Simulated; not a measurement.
# Tc of TlBi2 (P6/mmm) from its phonons

Aim: the phonon-mediated transition temperature of TlBi2 (P6/mmm) at ambient pressure, over a range of μ*. The cell shown first is a relaxed one, from steps not shown here.

Program: an electronic-structure code. Level of theory: DFT PBEsol, scalar-relativistic, plane waves, PseudoDojo norm-conserving pseudopotentials, in the first sound run; inputs show where later runs differ. Results are calculated unless marked as measured.

**Measured values to reproduce.**

For TlBi2 (polycrystal annealed at 210 C and quenched), “Superconductivity in TlBi2 with a large Kadowaki-Woods ratio” (2022, arxiv:2204.04863) gives, by resistivity, magnetisation and specific heat: superconducting transition temperature (bulk superconducting transition) 6.2 K.

## (1) The cell after earlier relaxation steps

The structure is hexagonal, space group P6/mmm (No. 191). The conventional cell has a = 5.623 Å, b = 5.623 Å, c = 3.343 Å, α = 90.00°, β = 90.00°, γ = 120.00°. Nearest to Tl lie 2 Tl at 3.34 Å and 12 Bi at 3.65 Å. Nearest to Bi lie 5 Bi at 3.25 to 3.34 Å and 6 Tl at 3.65 Å. Farther neighbours are not listed.

## (2) Resistivity: PseudoDojo files

The run that gives the couplings also evaluates McMillan's and Allen and Dynes's formulas and, where asked, the Eliashberg equations, over a range of μ*.

The input, input.yaml:

```yaml
crystal:
  lattice:
    - [5.6233762769, 0.0, 0.0]
    - [-2.8116881384, 4.8699867108, 0.0]
    - [0.0, 0.0, 3.3430929812]
  atoms:
    - { symbol: Tl, position: [0.0, 0.0, 0.0] }
    - { symbol: Bi, position: [0.6666666667, 0.3333333333, 0.5] }
    - { symbol: Bi, position: [0.3333333333, 0.6666666667, 0.5] }
kpoints:
  mp_grid: { grid: [6, 6, 6] }
hamiltonian:
  xc: pbesol
  pseudopotentials: { kind: nc, accuracy: standard }
scf:
  occupations: { method: methfessel_paxton, width: 0.2 }
output:
  eigenvalues: true
phonons:
  method: dfpt
  qmesh: [3, 3, 2]
  temperatures: { t_max: 1000, t_step: 50 }
  qpath:
    path:
      - [[0.0, 0.0, 0.0], [0.5, 0.0, 0.0], [0.33333333, 0.33333333, 0.0], [0.0, 0.0, 0.0], [0.0, 0.0, 0.5], [0.5, 0.0, 0.5], [0.33333333, 0.33333333, 0.5], [0.0, 0.0, 0.5]]
      - [[0.5, 0.0, 0.5], [0.5, 0.0, 0.0]]
      - [[0.33333333, 0.33333333, 0.5], [0.33333333, 0.33333333, 0.0]]
    npoints: 10
  electrical_resistivity:
    mesh: [8, 8, 12]
    temperatures: [20.0, 50.0, 80.0, 100.0, 150.0, 200.0, 273.0, 300.0, 400.0, 500.0, 600.0, 800.0]
  superconductivity: { mesh: [8, 8, 12], eliashberg_equations: false }
```

Started as:

```sh
$ dft run input.yaml --threads 8 --pin off --max-ram 16384MiB --backend cpu --events-out ev --progress --plain --runs-dir out
```

Numbers of over 12 decimals in the logs are rounded to 6 here.

The log of the run:

```text
Engine: dft, aarch64-unknown-linux-gnu
Pseudopotentials: kind: nc
Pseudopotential: Tl, nc, valence charge 13, recommended cutoff 843.552974 eV (normal), Tl.nc.paw (PseudoDojo's, or run here from an input of PseudoDojo's; its table is named by hamiltonian.pseudopotentials.accuracy)
Pseudopotential: Bi, nc, valence charge 15, recommended cutoff 897.975746 eV (normal), Bi.nc.paw (PseudoDojo's, or run here from an input of PseudoDojo's; its table is named by hamiltonian.pseudopotentials.accuracy)
Functional definition: PBEsol
  exchange = pbesol_x
  correlation = pbesol_c
Crystal: 3 atoms, lattice volume = 91.553 Å³
Basis set: ecut = 897.975746 eV, 5591 PW (Γ), exchange–correlation on 120×120×72 points (8 copies of the dense FFT grid, shifted against one another)
Bands: 26, of which v1, the nominal top of the filled ones, is band 22 counted from 1 (21 counted from 0)
Symmetry: 24 space group operations
k-points: 28 of 216
Non-local potential: Tl, projectors of the file, l = 0: 2, l = 1: 2, l = 2: 2
Non-local potential: Bi, projectors of the file, l = 0: 2, l = 1: 2, l = 2: 2, l = 3: 2
Initial density: superposition of atomic densities (chi_scale 0.1, normalization cell, long waves kept (reshape's long-wave potential 0.00 eV rms))
Initial wavefunctions: pseudopotential atomic-orbital guess
Functional: x = pbesol(κ = 0.804, μ = 0.123457), c = pbesol(β = 0.046)
SCF iter   1: F=—  HF=-6097.122196 eV  |F-HF|=—  |Δ(HF+E_count)|=         —  Δρ=1.82e-2  dr2=9.48e-1  ethr=3.10e-3  ⟨swp⟩=5.2  Hψ=2751  notcnv=0
preconditioner: auto → Resta (q_TF=auto, 2.405 Å⁻¹)  ε∞=3.2  [insulator: Δε(μ)=0.248 eV  Ē_g=17.300 eV  σ=0.200 eV  W_gap=0.69  n_scr=26 (ndim 8)  ℏωp=25.4 eV  f_vac=0.000  D(μ)=2.56/eV (n_scr^D=14)  ε∞_Penn≈3.2]
SCF iter   2: F=—  HF=-6096.835198 eV  |F-HF|=—  |Δ(HF+E_count)|=   2.87e-1  S|Δr|=    0.00e0  Δρ=6.99e-3  dr2=1.16e-1  ethr=2.20e-3  ⟨swp⟩=2.0  Hψ=1035  notcnv=0  defer=1
SCF iter   3: F=—  HF=-6096.798996 eV  |F-HF|=—  |Δ(HF+E_count)|=   3.62e-2  S|Δr|=    0.00e0  Δρ=2.33e-3  dr2=2.86e-3  ethr=2.70e-4  ⟨swp⟩=2.6  Hψ=1352  notcnv=0  defer=1
SCF iter   4: F=—  HF=-6096.798559 eV  |F-HF|=—  |Δ(HF+E_count)|=   4.36e-4  S|Δr|=    0.00e0  Δρ=7.89e-4  dr2=3.04e-4  ethr=6.65e-6  ⟨swp⟩=3.0  Hψ=1663  notcnv=0  defer=3
SCF iter   5: F=—  HF=-6096.798444 eV  |F-HF|=—  |Δ(HF+E_count)|=   1.15e-4  S|Δr|=    0.00e0  Δρ=2.33e-4  dr2=3.07e-5  ethr=7.06e-7  ⟨swp⟩=2.8  Hψ=1338  notcnv=0  defer=3
SCF iter   6: F=—  HF=-6096.798424 eV  |F-HF|=—  |Δ(HF+E_count)|=   2.00e-5  S|Δr|=    0.00e0  Δρ=8.68e-6  dr2=4.45e-8  ethr=7.13e-8  ⟨swp⟩=2.6  Hψ=1333  notcnv=0  defer=3
SCF iter   7: F=—  HF=-6096.798601 eV  |F-HF|=—  |Δ(HF+E_count)|=   1.77e-4  S|Δr|=    0.00e0  Δρ=2.71e-6  dr2=3.55e-9  ethr=1.03e-10  ⟨swp⟩=3.2  Hψ=1350  notcnv=0  defer=4
SCF iter   8: F=—  HF=-6096.798601 eV  |F-HF|=—  |Δ(HF+E_count)|=  3.50e-10  S|Δr|=    0.00e0  Δρ=4.69e-7  dr2=1.00e-10  ethr=8.27e-12  ⟨swp⟩=2.1  Hψ=1318  notcnv=0  defer=4
SCF iter   9: F=-6096.798601 eV  HF=-6096.798601 eV  |F-HF|=0.00e0  |Δ(HF+E_count)|=  2.73e-11  S|Δr|=    0.00e0  Δρ=4.18e-8  dr2=8.20e-13  ethr=1.00e-12  ⟨swp⟩=9.2  Hψ=4584  notcnv=0
SCF 1 converged in 9 iterations: F = -6096.798601 eV  dr2 = 8.20e-13
phonons: the bands overlap, so this run is a metal and interpolates without the dipole-dipole term. If the crystal is really an insulator or semiconductor, its LO-TO splitting is missing
NSCF: frozen V_eff on 28 k-points
NSCF: frozen V_eff on 52 k-points
DFPT response loops at q = (0, 0, 0) (fractional): preconditioner auto → Kerker (q_TF=auto, 2.405 Å⁻¹) (partly filled bands, converged f_vac=0.000); β = 1.00, the filter's whole step (`scf.mixing.beta` (0.50) is not read by the response loops under this deck's `scf.mixing.preconditioner`; to damp them name `kerker` or `kerker_dos`, under which they read `scf.mixing.beta`, and type it under 1.00, their step now; both keys bind the ground state too); Broyden in place of MSR1
NSCF: frozen V_eff on 104 k-points
DFPT response loops at q = (0, 0, -0.5) (fractional): mixed as the last ones told, above
NSCF: frozen V_eff on 168 k-points
DFPT response loops at q = (0, 0.333333, 0) (fractional): mixed as the last ones told, above
NSCF: frozen V_eff on 168 k-points
DFPT response loops at q = (0, 0.333333, -0.5) (fractional): mixed as the last ones told, above
NSCF: frozen V_eff on 168 k-points
DFPT response loops at q = (0.333333, 0.333333, 0) (fractional): mixed as the last ones told, above
NSCF: frozen V_eff on 168 k-points
DFPT response loops at q = (0.333333, 0.333333, -0.5) (fractional): mixed as the last ones told, above
SCF iter   1: F=—  HF=-6097.122196 eV  |F-HF|=—  |Δ(HF+E_count)|=         —  Δρ=1.82e-2  dr2=9.48e-1  ethr=3.10e-3  ⟨swp⟩=5.2  Hψ=2751  notcnv=0
SCF iter   2: F=—  HF=-6096.835198 eV  |F-HF|=—  |Δ(HF+E_count)|=   2.87e-1  S|Δr|=    0.00e0  Δρ=6.99e-3  dr2=1.16e-1  ethr=2.20e-3  ⟨swp⟩=2.0  Hψ=1035  notcnv=0  defer=1
SCF iter   3: F=—  HF=-6096.798996 eV  |F-HF|=—  |Δ(HF+E_count)|=   3.62e-2  S|Δr|=    0.00e0  Δρ=2.33e-3  dr2=2.86e-3  ethr=2.70e-4  ⟨swp⟩=2.6  Hψ=1352  notcnv=0  defer=1
SCF iter   4: F=—  HF=-6096.798559 eV  |F-HF|=—  |Δ(HF+E_count)|=   4.36e-4  S|Δr|=    0.00e0  Δρ=7.89e-4  dr2=3.04e-4  ethr=6.65e-6  ⟨swp⟩=3.0  Hψ=1663  notcnv=0  defer=3
SCF iter   5: F=—  HF=-6096.798444 eV  |F-HF|=—  |Δ(HF+E_count)|=   1.15e-4  S|Δr|=    0.00e0  Δρ=2.33e-4  dr2=3.07e-5  ethr=7.06e-7  ⟨swp⟩=2.8  Hψ=1338  notcnv=0  defer=3
SCF iter   6: F=—  HF=-6096.798424 eV  |F-HF|=—  |Δ(HF+E_count)|=   2.00e-5  S|Δr|=    0.00e0  Δρ=8.68e-6  dr2=4.45e-8  ethr=7.13e-8  ⟨swp⟩=2.6  Hψ=1333  notcnv=0  defer=3
SCF iter   7: F=—  HF=-6096.798601 eV  |F-HF|=—  |Δ(HF+E_count)|=   1.77e-4  S|Δr|=    0.00e0  Δρ=2.71e-6  dr2=3.55e-9  ethr=1.03e-10  ⟨swp⟩=3.2  Hψ=1350  notcnv=0  defer=4
SCF iter   8: F=—  HF=-6096.798601 eV  |F-HF|=—  |Δ(HF+E_count)|=  3.50e-10  S|Δr|=    0.00e0  Δρ=4.69e-7  dr2=1.00e-10  ethr=8.27e-12  ⟨swp⟩=2.1  Hψ=1318  notcnv=0  defer=4
SCF iter   9: F=-6096.798601 eV  HF=-6096.798601 eV  |F-HF|=1.82e-12  |Δ(HF+E_count)|=  2.73e-11  S|Δr|=    0.00e0  Δρ=4.20e-8  dr2=8.31e-13  ethr=1.00e-12  ⟨swp⟩=3.7  Hψ=2197  notcnv=0
SCF 2 converged in 9 iterations: F = -6096.798601 eV  dr2 = 8.31e-13
NSCF: frozen V_eff on 70 k-points
SCF converged after 9 iterations
Stability not checked: this state was not tested for a lower state beside it, because cold or Methfessel-Paxton smearing, or corrected tetrahedra, fill the levels in a way that the test cannot read (fill_not_monotonic; see scf.lower_state_search)
Free energy (F): -6096.798601 eV
Harris-Foulkes:  -6096.798601 eV  (|F-HF|=0.00e0)
[...]
400.00      2.9790e1              no      3.2420e1      3.2420e1      2.4529e1        3.1231e1          3.0338e1
    500.00      3.6989e1              no      4.0208e1      4.0208e1      3.0550e1        3.8813e1          3.7672e1
    600.00      4.4122e1              no      4.7898e1      4.7898e1      3.6570e1        4.6335e1          4.4941e1
    800.00      5.8283e1              no      6.3097e1      6.3097e1      4.8654e1        6.1311e1          5.9363e1
  mean free path at 20 K (of a tensor a third of its trace): 201 nm by what each carries, 169 by the Fermi surface alone
  Hall coefficient in a weak field at 20 K (a third of the trace): 2.182e-11 m³/C (how far it moves between the two finest meshes is not known); by each state's relaxation time: 5.981e-12 m³/C; by a constant relaxation time: -4.596e-11 m³/C
  mean free path at 50 K (of a tensor a third of its trace): 35.1 nm by what each carries, 31.4 by the Fermi surface alone
  Hall coefficient in a weak field at 50 K (a third of the trace): 3.447e-11 m³/C (how far it moves between the two finest meshes is not known); by each state's relaxation time: 2.508e-11 m³/C; by a constant relaxation time: -4.700e-11 m³/C
  mean free path at 80 K (of a tensor a third of its trace): 19.4 nm by what each carries, 17.5 by the Fermi surface alone
  Hall coefficient in a weak field at 80 K (a third of the trace): 3.653e-11 m³/C (as a tensor it moves by 26.6 % between the two finest meshes); by each state's relaxation time: 2.851e-11 m³/C; by a constant relaxation time: -4.779e-11 m³/C
  mean free path at 100 K (of a tensor a third of its trace): 15.1 nm by what each carries, 13.6 by the Fermi surface alone
  Hall coefficient in a weak field at 100 K (a third of the trace): 3.717e-11 m³/C (as a tensor it moves by 29.1 % between the two finest meshes); by each state's relaxation time: 2.937e-11 m³/C; by a constant relaxation time: -4.811e-11 m³/C
  mean free path at 150 K (of a tensor a third of its trace): 9.78 nm by what each carries, 8.82 by the Fermi surface alone
  Hall coefficient in a weak field at 150 K (a third of the trace): 3.781e-11 m³/C (as a tensor it moves by 27.4 % between the two finest meshes); by each state's relaxation time: 3.010e-11 m³/C; by a constant relaxation time: -4.835e-11 m³/C
  mean free path at 200 K (of a tensor a third of its trace): 7.31 nm by what each carries, 6.58 by the Fermi surface alone
  Hall coefficient in a weak field at 200 K (a third of the trace): 3.767e-11 m³/C (as a tensor it moves by 35.3 % between the two finest meshes); by each state's relaxation time: 2.986e-11 m³/C; by a constant relaxation time: -4.815e-11 m³/C
  mean free path at 273 K (of a tensor a third of its trace): 5.37 nm by what each carries, 4.82 by the Fermi surface alone
  Hall coefficient in a weak field at 273 K (a third of the trace): 3.696e-11 m³/C (as a tensor it moves by 35.2 % between the two finest meshes); by each state's relaxation time: 2.905e-11 m³/C; by a constant relaxation time: -4.773e-11 m³/C
  mean free path at 300 K (of a tensor a third of its trace): 4.90 nm by what each carries, 4.39 by the Fermi surface alone
  Hall coefficient in a weak field at 300 K (a third of the trace): 3.673e-11 m³/C (as a tensor it moves by 34.2 % between the two finest meshes); by each state's relaxation time: 2.878e-11 m³/C; by a constant relaxation time: -4.760e-11 m³/C
  mean free path at 400 K (of a tensor a third of its trace): 3.71 nm by what each carries, 3.31 by the Fermi surface alone
  Hall coefficient in a weak field at 400 K (a third of the trace): 3.522e-11 m³/C (as a tensor it moves by 34.4 % between the two finest meshes); by each state's relaxation time: 2.726e-11 m³/C; by a constant relaxation time: -4.731e-11 m³/C
  mean free path at 500 K (of a tensor a third of its trace): 3.00 nm by what each carries, 2.67 by the Fermi surface alone
  Hall coefficient in a weak field at 500 K (a third of the trace): 3.352e-11 m³/C (as a tensor it moves by 34.3 % between the two finest meshes); by each state's relaxation time: 2.557e-11 m³/C; by a constant relaxation time: -4.723e-11 m³/C
  mean free path at 600 K (of a tensor a third of its trace): 2.52 nm by what each carries, 2.24 by the Fermi surface alone
  Hall coefficient in a weak field at 600 K (a third of the trace): 3.195e-11 m³/C (as a tensor it moves by 35.0 % between the two finest meshes); by each state's relaxation time: 2.400e-11 m³/C; by a constant relaxation time: -4.722e-11 m³/C
  mean free path at 800 K (of a tensor a third of its trace): 1.92 nm by what each carries, 1.69 by the Fermi surface alone
  Hall coefficient in a weak field at 800 K (a third of the trace): 2.920e-11 m³/C (as a tensor it moves by 34.1 % between the two finest meshes); by each state's relaxation time: 2.117e-11 m³/C; by a constant relaxation time: -4.720e-11 m³/C
  the resistivity times a path that all electrons share, by the Fermi surface of the deck's mesh alone (a third of the trace): 9.943e-16 Ω·m²
  not converged in the mesh (λ; λ_tr; the resistivity at 20 K by 68.03 %; the resistivity at 50 K by 77.38 %; the resistivity at 80 K by 64.75 %; the resistivity at 100 K by 56.85 %; the resistivity at 150 K by 49.54 %; the resistivity at 200 K by 45.32 %; the resistivity at 273 K by 41.42 %; the resistivity at 300 K by 40.94 %; the resistivity at 400 K by 39.01 %; the resistivity at 500 K by 38.57 %; the resistivity [...]
  vibrations of 18 cells: unjudged by the run; compare a larger repeat
  the changes of the potential over all sites missed a rigid shift's by 0.00 % (the site terms' by 0.00 %)
  between the force constants' wavevectors the phonons are obtained by Fourier interpolation alone: along a vector of fewer than three repeats the shortest translation of the supercell is 6.686 Å, and under 8.117 Å the phonon self-energy is left out by default: enlarge phonons.supercell (under dfpt, phonons.qmesh)
--- Superconductivity: potentials and phonons of a 3×3×2 supercell ---
  pairing by harmonic phonons, in the closed forms alone; spin fluctuations are left out, and so is spin–orbit coupling
           mesh         λ    ħω_log (meV)  μ* declared at (meV)
         8×8×12    1.1907           5.198                6.188
          4×4×6    3.6957           6.529                8.443
  λ by the species' shares of the modes' patterns: Tl 0.3331, Bi 0.8576
  transition temperature on the deck's mesh (K), isotropic and anisotropic, restricted to the Fermi surface (FSR) and over the full bandwidth (FBW), and the last with the density of states resolved in a narrower window:
        μ*   McMillan   Allen–Dynes      iso. FSR      iso. FBW    aniso. FSR    aniso. FBW  narrow window
      0.08      5.760         6.303             -             -             -             -              -
      0.10      5.349         5.807             -             -             -             -              -
      0.12      4.941         5.327             -             -             -             -              -
      0.13      4.738         5.093             -             -             -             -              -
      0.14      4.538         4.863             -             -             -             -              -
      0.16      4.140         4.415             -             -             -             -              -
      0.20      3.370         3.562             -             -             -             -              -
  not judged without the Eliashberg equations: between neighbouring meshes, the two finest first, λ moves by 210.38 %
  vibrations of 18 cells: unjudged by the run; compare a larger repeat
  the changes of the potential over all sites missed a rigid shift's by 0.00 % (the site terms' by 0.00 %)
  between the force constants' wavevectors the phonons are obtained by Fourier interpolation alone: along a vector of fewer than three repeats the shortest translation of the supercell is 6.686 Å, and under 8.117 Å the phonon self-energy is left out by default: enlarge phonons.supercell (under dfpt, phonons.qmesh)
[key lines of the parts left out:]
Fermi energy:    11.497787 eV
```

It took 7.8 min on 8 threads of Arm Neoverse N1, shared host; peak memory 2.3 GiB.

In the SCF lines HF is the Harris–Foulkes energy and dr2 the Hartree energy of the density residual, in eV; the loop may stop once dr2 is under the threshold and the program's other checks hold. Hψ counts applications of the Hamiltonian.

Numbers from this step:

* volume per atom: 30.52 Å³
* metallic on mesh: yes
* gap on the k-mesh: 0 eV
* zero point energy: 0.02814 eV/cell
* share of imaginary modes in the plain interpolation between solved wavevectors: 0
* highest frequency, solved or plainly interpolated: 96.5 cm⁻¹
* Debye temperature (second moment): 100 K
* resistivity at 300 K: 22.48 μΩ cm, mean of the axes
* coupling constant λ: 1.191
* density of states at the Fermi level: 0.8209 states/eV a spin and cell
* log mean phonon energy ħω_log: 5.198 meV
* transport coupling constant λ_tr: 1.148, 1.148, 1.37 (xx, yy, zz)
* Drude plasma energy: 7.354, 7.354, 9.126 eV (xx, yy, zz)
* resistivity times mean free path: 11.16, 11.16, 7.503 × 10⁻¹⁶ Ω m² (xx, yy, zz)
* second-moment phonon energy ħω₂: 6.188 meV

Transition temperatures:

```tsv
μ*	McMillan Tc (K)	Allen–Dynes Tc (K)
0.08	5.76	6.3
0.1	5.35	5.81
0.12	4.94	5.33
0.13	4.74	5.09
0.14	4.54	4.86
0.16	4.14	4.41
0.2	3.37	3.56
```

(Part 1 of 3 ends here.)

[Logs are printed without paths, hosts, clocks, repeated set-up lines and the standing remarks that a program may print on its own settings, such as how far it seeks lower states.]

[Hosts, paths, dates, database ids (printed as entryN), source tags and the programs' standing remarks are cut or masked in the printed files.]
